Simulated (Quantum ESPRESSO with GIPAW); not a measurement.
# 1H and 13C NMR of CH3I, calculated, part 2 of 2

Wanted: NMR shieldings for each site of CH3I.

Quantum ESPRESSO with GIPAW; PBEsol.

So far. Step 2 (Ground state): It converged in 18 cycles to an estimated accuracy of 5e-11 Ry, on 12 irreducible k-points.

## Step 3: GIPAW: job nmr (continued)

Level of this step: DFT, PBEsol, plane-wave PAW (pslibrary 1.0.0 recipes), scalar-relativistic, GIPAW shieldings (Quantum ESPRESSO with GIPAW).

The f-sum rule is met to 0.0016 of 58.0 (0.003 %). Converged shieldings require that this miss be small, but a small miss does not prove them. This build smooths some augmentation functions of the files as it reads them, which, it says, moves results; by how much was not measured here.

From the symmetric part of each tensor, with principal values σ11 ≤ σ22 ≤ σ33: σ_iso is their mean, the span is σ33 − σ11 and the skew 3(σ_iso − σ22)/span. (gipaw.x prints an anisotropy in another convention.)

| site | atom no. | atoms in cell | σ_iso (ppm) | span (ppm) | skew |
| --- | --- | --- | --- | --- | --- |
| I | 1 | 4 | 3896 | 1556 | 1.00 |
| C | 5 | 4 | 151.2 | 33.1 | 0.74 |
| H(1) | 9 | 8 | 20.75 | 12.80 | 0.40 |
| H(2) | 17 | 4 | 20.35 | 12.37 | 0.82 |

The macroscopic shape term is switched off. For a spherical sample the valence susceptibility of this run would add about 6 ppm to every site, a rough estimate, since the susceptibility converges slowly and lacks part of the PAW terms. Differences within the crystal don't depend on it, but shieldings of different compounds can't be compared to better than a few ppm without it.

In this run the largest span among the lighter atoms is that of C (site symmetry m), with principal values 138.7, 143.0 and 171.9 ppm. On I the most shielded direction lies along its short bond to C: a field along the bond can't mix the bonding orbital with those across it, so the paramagnetic term is smallest there.

127I also has a quadrupolar coupling here. It is not given: on PAW files the efg job of this gipaw.x leaves out the augmentation charge of neighbouring atoms and can miss by tens of per cent.

## Step 4: NMR parameters by site

Spectra are read against a reference compound, and shifts rise as shieldings fall. A slope other than one corrects for the functional's tendency to overstate or understate differences of shielding. For ¹H and ⁷Li, with little paramagnetic shielding, slope and scatter come mostly from geometry, vibration and the shape term.

Shifts follow from reference lines fitted to measured solids with this functional and these files. 1H: δ = (29.71 − σ) / 1.204, zero at TMS, fitted to 11 measured values, from Ca(BH4)2, Ca(OH)2, CsH2PO4, LiBH4, LiH, MgH2, NaH, NaOH and NH4H2PO4, with a scatter of 0.61 ppm r.m.s., with σ taken with the shape term of a sphere (6.4 ppm here). Kinds of site that fitted badly were split off after the misses were seen, so the scatter is that of the points kept.

Covalently bonded atoms count as neighbours within 1.18 times the sum of their radii. Otherwise a cation's neighbours lie within 1.2 times its shortest bond (1.3 for large cations, each anion's radius taken off where they differ), and an anion's are the cations that count it.

| site | atom no. | atoms in cell | surroundings | bonds (Å) | δ_iso (ppm) |
| --- | --- | --- | --- | --- | --- |
| I | 1 | 4 | bound to C | 2.149 | - |
| C | 5 | 4 | CIH3 | 1.10 to 2.15 | - |
| H(1) | 9 | 8 | bound to C | 1.097 | 2.12 |
| H(2) | 17 | 4 | bound to C | 1.097 | 2.45 |

The 2 H sites spread over 0.40 ppm in shielding, from H(2) (least shielded) to H(1).

Simulated spectrum: 1H MAS at 100 kHz, 9.4 T (400.2 MHz), lines broadened by 0.5 ppm; rigid lattice, with dipolar and J couplings left out. Its lines over 1.5 % of the strongest:

| δ (ppm) | area |
| --- | --- |
| 2.45 | 0.50 |
| 2.12 | 1.00 |

At this broadening the 2 sites give 1 resolved isotropic line.

## Step 5: What the settings change

Each row names what was changed: another functional shows how far the paramagnetic term hangs on the exchange-correlation form.

Changes of σ_iso (ppm) against the run above (PBEsol, cutoffs 55 and 330 Ry, mesh 5×3×3, 59 min). Times are CPU times of pw.x and gipaw.x together, on 4 MPI ranks of Arm Neoverse V1, shared host; on a shared host they are rough.

| run | CPU time | f-sum miss | I | C | H(1) | H(2) |
| --- | --- | --- | --- | --- | --- | --- |
| LDA | 60 min | 0.0021 | -63.3 | -2.3 | -0.30 | -0.30 |

## Step 6: Outcome

```json
{
 "1H shift": "2.45, 2.12 ppm",
 "13C shielding without shape term": "151.2 ppm",
 "127I shielding without shape term": "3896 ppm"
}
```

**Reading.** 1H has 2 sites, in the ratio 1:2: H(2) (bound to C) at a shift of 2.45 and H(1) (bound to C) at a shift of 2.12 ppm. The closest two lie 0.33 ppm apart, less than the scatter of the reference line; errors within one crystal cancel in part, but their order is not certain. A finer mesh and a higher cutoff were not carried through on these files. The largest change with the functional is 63.3 ppm in absolute shielding; part of that drops out once each functional has its own reference line. Spin-orbit coupling is missing, which matters for I and for the light atoms bound to such centres. The scalar-relativistic files are used with non-relativistic response operators, which weighs most on the heavy atoms' own shieldings. Hydrogen's values are less sure: spans of ¹H carry errors of some ppm on PAW files, the bulk susceptibility matters on its narrow scale, and it is treated as a fixed classical nucleus at 0 K. This build of gipaw.x prints that it is not audited and that its numbers are no references by themselves. It also reports spline_ps as false although the input sets it; why was not traced.

[Banner, clock, file and message-heading lines were taken out of the pw.x and gipaw.x logs.]

[Logs are printed without paths, hosts, clocks, repeated set-up lines and the standing remarks that a program may print on its own settings, such as how far it seeks lower states.]

[Hosts, paths, dates, database ids (printed as entryN), source tags and the programs' standing remarks are cut or masked in the printed files.]

[Where no reference line passes its bar on scatter, no shift is given, so a measured shift of this compound may stand uncompared.]

[This study's Quantum ESPRESSO runs used a patched development version (8.0dev).]
